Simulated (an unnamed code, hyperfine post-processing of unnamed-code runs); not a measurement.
# From spin density to shift: 7Li in Li6CoO4

A spin-polarised calculation (DFT, PBEsol+U, plane-wave PAW, default files (PAW set soft_2), collinear spin, scalar-relativistic; the unnamed code) with all Co moments parallel (S = 1.5 each) puts a spin density ρ↑ − ρ↓ of -0.005468 e/Å³, counted along the moments, at one Li nucleus (3 Co through links of 79° (2) and 102° (2)). Take g = 2, spin-only moments and Θ = -8 K (measured); γ/2π of 7Li is 16.5483 MHz/T.

**Task.** Find the contact field, the hyperfine constant and the contact shift at 330 K and 360 K, supposing that the crystal is a paramagnet with these local moments at both.

1. A spin density ρ_s carries a moment density μB ρ_s, and the contact field is B_c = (2μ₀/3) μB ρ_s. For 1 e/Å³ that is 7.769 T, so B_c = -0.04248 T.

2. With H = A S·I summed over the ions, A = γB_c/(2πS) = 16.5483 × −0.04248 / 1.5 = -0.469 MHz.

3. In a field B0 the paramagnet reaches only a fraction of saturation, M/M_sat = g μB (S + 1) B0 / [3 k_B (T − Θ)]. At 330 K this is 3.3122e-03 per tesla, or 3.88 % at 11.7 T.

4. The shift is that fraction of B_c over B0, so B0 drops out: δ = -0.04248 × 3.3122e-03 × 10⁶ = -141 ppm at 330 K.

5. At 360 K it scales by (330 − Θ)/(360 − Θ) = 0.918, to -129 ppm.

6. The sign says that the spin at the nucleus is opposite to the Co moments, as where spin polarisation outweighs delocalisation. Over this level and the 1 other of the session's ladder with the same moment and an open gap (any hybrids aside), the field runs from -0.0531 to -0.0425 T. Orbital and pseudocontact parts are not included.

The run (unnamed code, SCF and fields at the nuclei, PBEsol+U, spin-polarised, Li6CoO4, 22 atoms, k-mesh 3×3×5, cutoff 420 eV) took 11 s on 8 threads of Intel Xeon at 2.80GHz (Skylake/Cascade Lake), shared host.

[Hosts, paths, dates, database ids (printed as entryN), source tags and the programs' standing remarks are cut or masked in the printed files.]
